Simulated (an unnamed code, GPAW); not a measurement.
## How KS3Br (model structure) absorbs and reflects light

Wanted: where KS3Br (model structure) starts to absorb, how strongly, and its refractive index. The cell was made here by substitution or stacking, whether or not such a phase is known. It was built so: All I replaced by Br and O replaced by S in the R3m structure of KIO3. The cell is first relaxed with the unnamed code.

Method: DFT, RPBE, plane-wave PAW (GPAW data sets), scalar-relativistic, RPA, optical limit, in GPAW 26.7.0.

## Step 1: Starting point

The structure is trigonal, space group R3m (No. 160). The conventional cell has a = 7.375 Å, b = 7.375 Å, c = 9.218 Å, α = 90.00°, β = 90.00°, γ = 120.00°. Nearest to Br lie 3 S at 2.08 Å. Nearest to K lie 12 S at 3.51 to 4.04 Å. S has 1 Br at 2.08 Å and 4 K at 3.51 to 4.04 Å nearest. All I replaced by Br and O replaced by S in the R3m structure of KIO3. Farther neighbours and most contacts between anions are not listed.

As a file:

```cif
data_structure
_symmetry_space_group_name_H-M 'R3m:H'
_symmetry_Int_Tables_number 160
_cell_length_a 7.3751
_cell_length_b 7.3751
_cell_length_c 9.2185
_cell_angle_alpha 90.000
_cell_angle_beta 90.000
_cell_angle_gamma 120.000
_cell_volume 434.23
loop_
_atom_site_label
_atom_site_type_symbol
_atom_site_symmetry_multiplicity
_atom_site_Wyckoff_symbol
_atom_site_fract_x
_atom_site_fract_y
_atom_site_fract_z
_atom_site_occupancy
Br1 Br 3 a 0.33333 0.66667 0.16667 1
K1 K 3 a 0.33333 0.66667 0.67597 1
S1 S 9 b 0.04200 0.52100 0.06520 1
```

## Step 2: Relaxation

The structure was built or cut out here, so it is relaxed before any spectrum is computed.

This step: DFT, RPBE, plane-wave PAW, default files, scalar-relativistic, relaxation (unnamed code).

Contents of input.yaml:

```yaml
crystal:
  lattice:
    - [3.6875340021, 2.1289987488, 3.07282867]
    - [-3.6875340021, 2.1289987488, 3.07282867]
    - [0.0, -4.2579974975, 3.07282867]
  atoms:
    - { symbol: Br, position: [0.5, 0.5, 0.5] }
    - { symbol: K, position: [0.0093, 0.0093, 0.0093] }
    - { symbol: S, position: [0.1072, 0.5442, 0.5442] }
    - { symbol: S, position: [0.5442, 0.5442, 0.1072] }
    - { symbol: S, position: [0.5442, 0.1072, 0.5442] }
kpoints:
  mp_grid: { grid: [4, 4, 4] }
scf:
  occupations: { method: fermi_dirac, width: 0.05 }
hamiltonian:
  xc: rpbe
output:
  forces: true
  stress: true
relax:
  f_tol: 0.02
  max_steps: 50
  cell: {}
```

On the command line:

```
dft run input.yaml --threads 1 --pin off --max-ram 4096MiB --backend cpu --events-out ev --progress --plain --runs-dir out
```

Numbers of over 12 decimals in the logs are rounded to 6 here.

Output:

```text
Engine: dft, aarch64-unknown-linux-gnu
Pseudopotentials: kind: paw
Pseudopotential: Br, paw, valence charge 7, recommended cutoff 420 eV (normal), Br.paw
Pseudopotential: K, paw, valence charge 9, recommended cutoff 420 eV (normal), K.paw
Pseudopotential: S, paw, valence charge 6, recommended cutoff 420 eV (normal), S.paw
Functional definition: RPBE
  parameter kappa = 0.804
  parameter beta = 0.066725
  exchange = rpbe_x(kappa = kappa, mu = beta*pi^2/3)
  correlation = pbe_c(beta = beta)
Crystal: 5 atoms, lattice volume = 144.744 Å³
Basis set: ecut = 420 eV, 2837 PW (Γ), exchange–correlation on 72×72×72 points (8 copies of the dense FFT grid, shifted against one another)
Bands: 22, of which v1, the nominal top of the filled ones, is band 17 counted from 1 (16 counted from 0)
Symmetry: 6 space group operations
Space group: R3m (ITA 160), of the structure as read, at distance tolerance 5.3e-5 Å
k-points: 13 of 64 (time reversal used)
Non-local potential: Br, projectors of the file, l = 0: 2, l = 1: 2, l = 2: 2
Non-local potential: K, projectors of the file, l = 0: 3, l = 1: 2, l = 2: 2
Non-local potential: S, projectors of the file, l = 0: 2, l = 1: 2, l = 2: 2
PAW form: soft (Blöchl's): semilocal exchange-correlation on the pseudo side does not see the compensation charge
PAW frozen core: Br, regenerated for the run's functional, and the local potential with it (the file was generated under x = pbe(κ = 0.804, μ = 0.219515), c = pbe(β = 0.066725))
PAW frozen core: K, regenerated for the run's functional, and the local potential with it (the file was generated under x = pbe(κ = 0.804, μ = 0.219515), c = pbe(β = 0.066725))
PAW frozen core: S, regenerated for the run's functional, and the local potential with it (the file was generated under x = pbe(κ = 0.804, μ = 0.219515), c = pbe(β = 0.066725))
PAW one-centre angular grid: Br, 110 points (default); XC on 64 Gauss nodes
PAW one-centre angular grid: K, 110 points (default); XC on 64 Gauss nodes
PAW one-centre angular grid: S, 110 points (default); XC on 64 Gauss nodes
Initial density: superposition of atomic densities (neutral atoms: chi_scale 0, normalization atom), corrected by the library's trained network
Initial wavefunctions: pseudopotential atomic-orbital guess
Functional: x = rpbe, c = pbe(β = 0.066725)
SCF iter   1: F=—  HF=-7046.024798 eV  |F-HF|=—  |Δ(HF+E_count)|=         —  Δρ=3.04e-3  dr2=2.18e-2  ethr=1.77e-3  ⟨swp⟩=7.3  Hψ=1722  notcnv=0
preconditioner: auto → Resta (q_TF=auto, 2.143 Å⁻¹)  ε∞=3.6  [insulator: Δε(μ)=0.517 eV  Ē_g=10.559 eV  σ=0.050 eV  W_gap=0.99  n_scr=26 (ndim 8)  ℏωp=16.9 eV  f_vac=0.024  D(μ)=0.01/eV (n_scr^D=0)  ε∞_Penn≈3.6]
SCF iter   2: F=—  HF=-7046.020730 eV  |F-HF|=—  |Δ(HF+E_count)|=   4.07e-3  Δρ=1.62e-3  dr2=6.84e-3  ethr=6.42e-5  ⟨swp⟩=2.5  Hψ=564  notcnv=0  defer=3
SCF iter   3: F=—  HF=-7046.020089 eV  |F-HF|=—  |Δ(HF+E_count)|=   6.41e-4  Δρ=5.18e-4  dr2=5.47e-4  ethr=2.01e-5  ⟨swp⟩=2.8  Hψ=539  notcnv=0  defer=3
SCF iter   4: F=—  HF=-7046.020083 eV  |F-HF|=—  |Δ(HF+E_count)|=   5.36e-6  Δρ=1.71e-4  dr2=7.20e-5  ethr=1.61e-6  ⟨swp⟩=2.0  Hψ=405  notcnv=0  defer=3
SCF iter   5: F=—  HF=-7046.019954 eV  |F-HF|=—  |Δ(HF+E_count)|=   1.30e-4  Δρ=5.30e-5  dr2=8.96e-6  ethr=2.12e-7  ⟨swp⟩=2.6  Hψ=472  notcnv=0  defer=3
SCF iter   6: F=—  HF=-7046.019960 eV  |F-HF|=—  |Δ(HF+E_count)|=   6.50e-6  Δρ=2.13e-5  dr2=9.95e-7  ethr=2.64e-8  ⟨swp⟩=2.0  Hψ=472  notcnv=0  defer=3
SCF iter   7: F=-7046.019961 eV  HF=-7046.019961 eV  |F-HF|=4.90e-8  |Δ(HF+E_count)|=   4.92e-7  Δρ=4.19e-6  dr2=3.48e-8  ethr=2.94e-10  ⟨swp⟩=4.0  Hψ=1389  notcnv=0
SCF 1 converged in 7 iterations: F = -7046.019961 eV  dr2 = 3.48e-8
  greatest PAW one-centre occupation: 0.988 electrons in one spin orbital (limit 2), on the K atom at site 1 (counted from 0), in its partial waves of l = 0
relax step   1: F+E_penalty+E_count = -7046.01996072 eV  Δ(F+E_penalty+E_count) = +0.000e0 eV  max|allowed force component| = 2.228e0 eV/Å  Δτ_max = 0.0000 Å  P = +6.740 GPa  Ω = 144.744 Å³  (7 SCF iters, dr2 threshold 1.00e-7 eV, accepted)
Crystal: 5 atoms, lattice volume = 154.380 Å³
Basis set: ecut = 420 eV, 2987 PW (Γ), exchange–correlation on 72×72×72 points (8 copies of the dense FFT grid, shifted against one another)
Initial density: handed on by an earlier stage of this run
Initial wavefunctions: those handed on with the density
iter 1 solved again at ethr=2.67e-3 eV; its pass at ethr=3.10e-3 eV (dr2=9.07e-1 eV) is discarded
SCF iter   1: F=—  HF=-7047.012708 eV  |F-HF|=—  |Δ(HF+E_count)|=         —  Δρ=2.22e-2  dr2=9.07e-1  ethr=2.67e-3  ⟨swp⟩=1.0  Hψ=2057  notcnv=0
preconditioner: auto → Resta (q_TF=auto, 2.120 Å⁻¹)  ε∞=3.7  [insulator: Δε(μ)=0.418 eV  Ē_g=10.032 eV  σ=0.050 eV  W_gap=0.69  n_scr=26 (ndim 8)  ℏωp=16.4 eV  f_vac=0.039  D(μ)=0.54/eV (n_scr^D=0)  ε∞_Penn≈3.7]
SCF iter   2: F=—  HF=-7046.754486 eV  |F-HF|=—  |Δ(HF+E_count)|=   2.58e-1  Δρ=9.96e-3  dr2=1.78e-1  ethr=2.67e-3  ⟨swp⟩=2.8  Hψ=466  notcnv=0
SCF iter   3: F=—  HF=-7046.701024 eV  |F-HF|=—  |Δ(HF+E_count)|=   5.35e-2  Δρ=1.73e-3  dr2=7.31e-3  ethr=5.22e-4  ⟨swp⟩=2.6  Hψ=546  notcnv=0
SCF iter   4: F=—  HF=-7046.702094 eV  |F-HF|=—  |Δ(HF+E_count)|=   1.07e-3  Δρ=5.97e-4  dr2=9.85e-4  ethr=2.15e-5  ⟨swp⟩=2.6  Hψ=527  notcnv=0
SCF iter   5: F=—  HF=-7046.702436 eV  |F-HF|=—  |Δ(HF+E_count)|=   3.42e-4  Δρ=2.83e-4  dr2=2.39e-4  ethr=2.90e-6  ⟨swp⟩=2.2  Hψ=442  notcnv=0
SCF iter   6: F=—  HF=-7046.702565 eV  |F-HF|=—  |Δ(HF+E_count)|=   1.29e-4  Δρ=5.79e-5  dr2=6.42e-6  ethr=7.02e-7  ⟨swp⟩=2.0  Hψ=397  notcnv=0
SCF iter   7: F=-7046.702578 eV  HF=-7046.702577 eV  |F-HF|=4.36e-7  |Δ(HF+E_count)|=   1.22e-5  Δρ=1.60e-5  dr2=3.77e-7  ethr=1.47e-9  ⟨swp⟩=4.0  Hψ=1458  notcnv=0
SCF 2 converged in 7 iterations: F = -7046.702578 eV  dr2 = 3.77e-7
relax step   2: F+E_penalty+E_count = -7046.70257761 eV  Δ(F+E_penalty+E_count) = -6.826e-1 eV  max|allowed force component| = 3.707e-1 eV/Å  Δτ_max = 0.1936 Å  P = +1.503 GPa  Ω = 154.380 Å³  energy of the carried Pulay correction = -2.827e-4 eV  (7 SCF iters, dr2 threshold 5.00e-7 eV, accepted)
Crystal: 5 atoms, lattice volume = 160.859 Å³
Basis set: ecut = 420 eV, 3101 PW (Γ), exchange–correlation on 72×72×72 points (8 copies of the dense FFT grid, shifted against one another)
iter 1 solved again at ethr=7.35e-5 eV; its pass at ethr=3.10e-3 eV (dr2=2.50e-2 eV) is discarded
SCF iter   1: F=—  HF=-7046.830101 eV  |F-HF|=—  |Δ(HF+E_count)|=         —  Δρ=3.12e-3  dr2=2.54e-2  ethr=7.35e-5  ⟨swp⟩=2.1  Hψ=1916  notcnv=0
[...]
relax step  18: F+E_penalty+E_count = -7049.61187027 eV  Δ(F+E_penalty+E_count) = -9.470e-2 eV  max|allowed force component| = 2.120e-1 eV/Å  Δτ_max = 0.1984 Å  P = -0.185 GPa  Ω = 191.574 Å³  energy of the carried Pulay correction = -1.223e-3 eV  (7 SCF iters, dr2 threshold 5.00e-7 eV, accepted)
relax step  19: F+E_penalty+E_count = -7049.71454197 eV  Δ(F+E_penalty+E_count) = -1.027e-1 eV  max|allowed force component| = 2.084e-1 eV/Å  Δτ_max = 0.1996 Å  P = -0.086 GPa  Ω = 191.782 Å³  energy of the carried Pulay correction = -1.228e-3 eV  (7 SCF iters, dr2 threshold 5.00e-7 eV, accepted)
relax step  20: F+E_penalty+E_count = -7049.81071826 eV  Δ(F+E_penalty+E_count) = -9.618e-2 eV  max|allowed force component| = 1.489e-1 eV/Å  Δτ_max = 0.1949 Å  P = -0.207 GPa  Ω = 190.187 Å³  energy of the carried Pulay correction = -1.192e-3 eV  (6 SCF iters, dr2 threshold 5.00e-7 eV, accepted)
relax step  21: F+E_penalty+E_count = -7049.79879738 eV  Δ(F+E_penalty+E_count) = +1.192e-2 eV  max|allowed force component| = 4.649e-1 eV/Å  Δτ_max = 0.1950 Å  P = +0.784 GPa  Ω = 189.277 Å³  energy of the carried Pulay correction = -1.171e-3 eV  (6 SCF iters, dr2 threshold 5.00e-7 eV, rejected (line search))
relax step  22: F+E_penalty+E_count = -7049.73245840 eV  Δ(F+E_penalty+E_count) = +7.826e-2 eV  max|allowed force component| = 1.690e0 eV/Å  Δτ_max = 0.0748 Å  P = +1.496 GPa  Ω = 197.370 Å³  energy of the carried Pulay correction = -1.352e-3 eV  (10 SCF iters, rejected (line search))
relax step  23: F+E_penalty+E_count = -7049.83346414 eV  Δ(F+E_penalty+E_count) = -2.275e-2 eV  max|allowed force component| = 1.034e-1 eV/Å  Δτ_max = 0.0427 Å  P = -0.045 GPa  Ω = 191.225 Å³  energy of the carried Pulay correction = -1.215e-3 eV  (10 SCF iters, accepted)
relax step  24: F+E_penalty+E_count = -7049.84914637 eV  Δ(F+E_penalty+E_count) = -1.568e-2 eV  max|allowed force component| = 1.322e-1 eV/Å  Δτ_max = 0.0811 Å  P = +0.282 GPa  Ω = 193.621 Å³  energy of the carried Pulay correction = -1.269e-3 eV  (6 SCF iters, dr2 threshold 5.00e-7 eV, accepted)
relax step  25: F+E_penalty+E_count = -7049.85907146 eV  Δ(F+E_penalty+E_count) = -9.925e-3 eV  max|allowed force component| = 9.823e-3 eV/Å  Δτ_max = 0.0785 Å  P = -0.000 GPa  Ω = 195.670 Å³  energy of the carried Pulay correction = -1.314e-3 eV  (6 SCF iters, dr2 threshold 5.00e-7 eV, accepted)
relax step  26: F+E_penalty+E_count = -7049.85932860 eV  Δ(F+E_penalty+E_count) = -2.571e-4 eV  max|allowed force component| = 3.820e-3 eV/Å  Δτ_max = 0.0169 Å  P = -0.007 GPa  Ω = 195.788 Å³  energy of the carried Pulay correction = -1.317e-3 eV  (8 SCF iters, accepted)
relax step  27: F+E_penalty+E_count = -7049.87042182 eV  Δ(F+E_penalty+E_count) = -1.109e-2 eV  max|allowed force component| = 9.162e-3 eV/Å  Δτ_max = 0.0000 Å  P = +0.088 GPa  Ω = 195.788 Å³  stress off target by 1.75e-1 GPa  SCF on the basis re-selected at this cell (its energy is not comparable with the rows above)  (6 SCF iters)
relax step  28: F+E_penalty+E_count = -7049.87170454 eV  Δ(F+E_penalty+E_count) = -1.283e-3 eV  max|allowed force component| = 6.736e-3 eV/Å  Δτ_max = 0.0254 Å  P = +0.061 GPa  Ω = 197.838 Å³  energy of the carried Pulay correction = -5.154e-5 eV  (5 SCF iters, dr2 threshold 7.69e-8 eV, accepted)
relax step  29: F+E_penalty+E_count = -7049.87218681 eV  Δ(F+E_penalty+E_count) = -4.823e-4 eV  max|allowed force component| = 5.525e-3 eV/Å  Δτ_max = 0.0177 Å  P = +0.009 GPa  Ω = 200.222 Å³  energy of the carried Pulay correction = -1.185e-4 eV  (6 SCF iters, dr2 threshold 2.74e-8 eV, accepted)
iter 1 solved again at ethr=3.58e-7 eV; its pass at ethr=3.10e-3 eV (dr2=1.22e-4 eV) is discarded
SCF iter   1: F=—  HF=-7049.872082 eV  |F-HF|=—  |Δ(HF+E_count)|=         —  Δρ=9.02e-6  dr2=3.29e-8  ethr=3.58e-7  ⟨swp⟩=3.2  Hψ=2435  notcnv=0
eigensolver tolerance schedule: the retry pair's looser diagonalisation over-reported the residual by 3695.30 of it (diagonalisation noise at 0.74 of the residual, at the tolerance the schedule requests for it); recorded, not acted on — ethr = c·dr2/N_el stays at c = 1.0e-1
preconditioner: auto → Resta (q_TF=auto, 2.030 Å⁻¹)  ε∞=3.1  [insulator: Δε(μ)=1.645 eV  Ē_g=9.941 eV  σ=0.050 eV  W_gap=1.00  n_scr=26 (ndim 8)  ℏωp=14.4 eV  f_vac=0.189  D(μ)=0.00/eV (n_scr^D=0)  ε∞_Penn≈3.1]
SCF iter   2: F=—  HF=-7049.872293 eV  |F-HF|=—  |Δ(HF+E_count)|=   2.12e-4  Δρ=5.17e-6  dr2=8.91e-9  ethr=9.68e-11  ⟨swp⟩=3.7  Hψ=747  notcnv=0
SCF iter   3: F=—  HF=-7049.872294 eV  |F-HF|=—  |Δ(HF+E_count)|=   7.41e-7  Δρ=2.34e-6  dr2=2.09e-9  ethr=2.62e-11  ⟨swp⟩=2.2  Hψ=410  notcnv=0
SCF iter   4: F=—  HF=-7049.872294 eV  |F-HF|=—  |Δ(HF+E_count)|=   1.72e-7  Δρ=1.63e-7  dr2=7.06e-11  ethr=6.15e-12  ⟨swp⟩=2.0  Hψ=494  notcnv=0
SCF iter   5: F=-7049.872294 eV  HF=-7049.872294 eV  |F-HF|=4.55e-12  |Δ(HF+E_count)|=  5.04e-10  Δρ=5.59e-8  dr2=9.59e-12  ethr=1.00e-12  ⟨swp⟩=5.0  Hψ=1017  notcnv=0
SCF 30 converged in 5 iterations: F = -7049.872294 eV  dr2 = 9.59e-12
relax step  30: F+E_penalty+E_count = -7049.87229421 eV  Δ(F+E_penalty+E_count) = -1.074e-4 eV  max|allowed force component| = 5.517e-3 eV/Å  Δτ_max = 0.0000 Å  P = +0.008 GPa  Ω = 200.222 Å³  stress off target by 2.20e-2 GPa  SCF on the basis re-selected at this cell (its energy is not comparable with the rows above)  (5 SCF iters)
basis re-selected at this cell: Δ(F+E_penalty+E_count) = -1.074e-4 eV, ΔP = -0.001 GPa vs the last step (what re-selecting the basis moved, of the pressure what is left beyond the Pulay correction that the steps carried, after the strain that the cell walked since its last selection, with what the two solves' SCF thresholds leave and, on support functions, any second-order correction that the steps lacked; it is no m [...]
SCF converged after 5 iterations
Free energy (F): -7049.872294 eV
Harris-Foulkes:  -7049.872294 eV  (|F-HF|=4.55e-12)
Internal energy: -7049.872294 eV  (E = F + TS)
E sigma→0 (E₀):  -7049.872294 eV
Entropy (-TS):   -0.000000 eV (-0.000 meV/atom)
Fermi energy:    1.409285 eV
--- Per-component energies (eV) ---
  E_band       = -257.893867
  E_kinetic    = 701.138125
  E_local      = -1685.344680  (includes V_loc(G=0)·N_el)
  E_nonlocal   = 166.850489
  E_hartree    = 569.305854
  E_xc         = -689.981686
  E_vxc        = -525.906663  (∫ρ·V_xc dr)
  E_paw        = -4847.713924  (= ΣΔE_a)
  E_vpaw       = -53.242842  (= ΣTr[D̂ρ^β])
  E_aug_tail   = 0.000002  (compensation charges beyond the density's cutoff)
  E_ewald      = -1263.907970
  E_core_change = -0.218503  (= ΣΔE_core)
  E_smearing   = -0.000000  (= −TS)
  E_closure    = -0.000000  (closes the sum)
  Σ components = -7049.872294   (vs F -7049.872294, Δ=0.00e0)
--- Forces (eV/Å), atoms counted from 1 ---
  atom   1  Br     0.00000000     0.00000000     0.00084376
  atom   2  K      0.00000000     0.00000000     0.00551676
  atom   3  S     -0.00221902    -0.00128115    -0.00212107
  atom   4  S      0.00000000     0.00256230    -0.00212107
  atom   5  S      0.00221902    -0.00128115    -0.00212107
  max |Σ_I F_I| component: 2.69e-6 eV/Å
--- Stress (GPa, compression-positive) ---
        0.000505      -0.000000      -0.000000
       -0.000000       0.000505       0.000000
       -0.000000       0.000000       0.021978
  P = ⅓ Tr σ = 0.0077 GPa (0.077 kbar)
--- Relaxed structure (28 steps of the walk, 26 accepted, 2 SCFs on fresh bases) ---
  F+E_penalty+E_count = -7049.87229421 eV   max|allowed force component| = 5.517e-3 eV/Å   (the final SCF, on the basis selected at the relaxed cell)
  cell:  # Å, volume = 200.2219 Å³
    - [3.997409, 2.307905, 3.617126]
    - [-3.997409, 2.307905, 3.617126]
    - [-4.029409173529758e-17, -4.615811, 3.617126]
  atoms:
    - { symbol: Br, position: [0.350209, 0.350209, 0.350209] }
    - { symbol: K, position: [0.057552, 0.057552, 0.057552] }
    - { symbol: S, position: [-0.057441, 0.677290, 0.677290] }
    - { symbol: S, position: [0.677290, 0.677290, -0.057441] }
    - { symbol: S, position: [0.677290, -0.057441, 0.677290] }
```

Elapsed: 2 min, on 1 thread of Arm Neoverse V1, shared host; peak memory 0.37 GiB.

The steps of the relaxation (22 of 30):

| step | energy less that of the first step (eV) | largest force component (eV/Å) | pressure (GPa) | volume (Å³) |
| --- | --- | --- | --- | --- |
| 1 | 0.0000 | 2.2282 | 6.74 | 144.74 |
| 2 | -0.6826 | 0.3707 | 1.50 | 154.38 |
| 4 | -0.8845 | 0.0503 | 0.12 | 164.72 |
| 5 | -0.9468 | 0.2463 | 0.21 | 163.44 |
| 7 | -1.0092 | 0.1139 | 0.38 | 165.49 |
| 8 | -1.0130 | 0.0889 | 0.15 | 166.79 |
| 9 | -1.0192 | 0.0857 | -0.09 | 166.73 |
| 11 | -1.0446 | 0.1869 | 0.30 | 159.70 |
| 12 | -1.2652 | 1.4620 | 2.05 | 153.84 |
| 13 | -2.3156 | 1.7559 | 2.19 | 156.31 |
| 15 | -3.1153 | 0.7050 | 0.67 | 176.19 |
| 16 | -3.3552 | 0.2603 | 0.56 | 187.73 |
| 18 | -3.5919 | 0.2120 | -0.19 | 191.57 |
| 19 | -3.6946 | 0.2084 | -0.09 | 191.78 |
| 20 | -3.7908 | 0.1489 | -0.21 | 190.19 |
| 22 | -3.7125 | 1.6899 | 1.50 | 197.37 |
| 23 | -3.8135 | 0.1034 | -0.05 | 191.23 |
| 24 | -3.8292 | 0.1322 | 0.28 | 193.62 |
| 26 | -3.8394 | 0.0038 | -0.01 | 195.79 |
| 27* | -3.8505 | 0.0092 | 0.09 | 195.79 |
| 29 | -3.8522 | 0.0055 | 0.01 | 200.22 |
| 30* | -3.8523 | 0.0055 | 0.01 | 200.22 |

Relaxation steps marked * repeat the geometry before them on a plane-wave basis chosen anew for their cell, so energy and pressure can jump there. Other such steps can lie between the rows shown. Relaxation steps 21, 22 were tried and not accepted.

The run keeps the 6 symmetry operations that it works with, so distortions that break them were not tested.

| cell as run | before | after | change |
| --- | --- | --- | --- |
| a (Å) | 5.251 | 5.864 | +11.7 % |
| b (Å) | 5.251 | 5.864 | +11.7 % |
| c (Å) | 5.251 | 5.864 | +11.7 % |
| α (°) | 89.22 | 85.95 | -3.7 % |
| β (°) | 89.22 | 85.95 | -3.7 % |
| γ (°) | 89.22 | 85.95 | -3.7 % |
| volume (Å³/atom) | 28.95 | 40.04 | +38.3 % |

The atoms that moved most (Å, as changes of fractional coordinates times the final cell):

| atom | dx | dy | dz | length |
| --- | --- | --- | --- | --- |
| Br1 | 0.000 | 0.000 | -1.625 | 1.625 |
| S4 | 0.000 | 1.374 | 0.367 | 1.423 |
| S3 | -1.190 | -0.687 | 0.367 | 1.423 |
| S5 | 1.190 | -0.687 | 0.367 | 1.423 |
| K2 | 0.000 | 0.000 | 0.524 | 0.524 |

Final coordinates:

```
Br K S
1.0
     3.99741    2.30791    3.61713
    -3.99741    2.30791    3.61713
     0.00000   -4.61581    3.61713
Br K S
1 1 3
Direct
  0.35021 0.35021 0.35021
  0.05755 0.05755 0.05755
  0.94256 0.67729 0.67729
  0.67729 0.67729 0.94256
  0.67729 0.94256 0.67729
```

The relaxation ends with a largest force component of 0.0055 eV/Å and a pressure of 0.01 GPa.

(Continued in part 2 of 3.)

[Machine, clock and banner lines and Python warnings are left out of the logs.]

[Logs are printed without paths, hosts, clocks, repeated set-up lines and the standing remarks that a program may print on its own settings, such as how far it seeks lower states.]

[Hosts, paths, dates, database ids (printed as entryN), source tags and the programs' standing remarks are cut or masked in the printed files.]
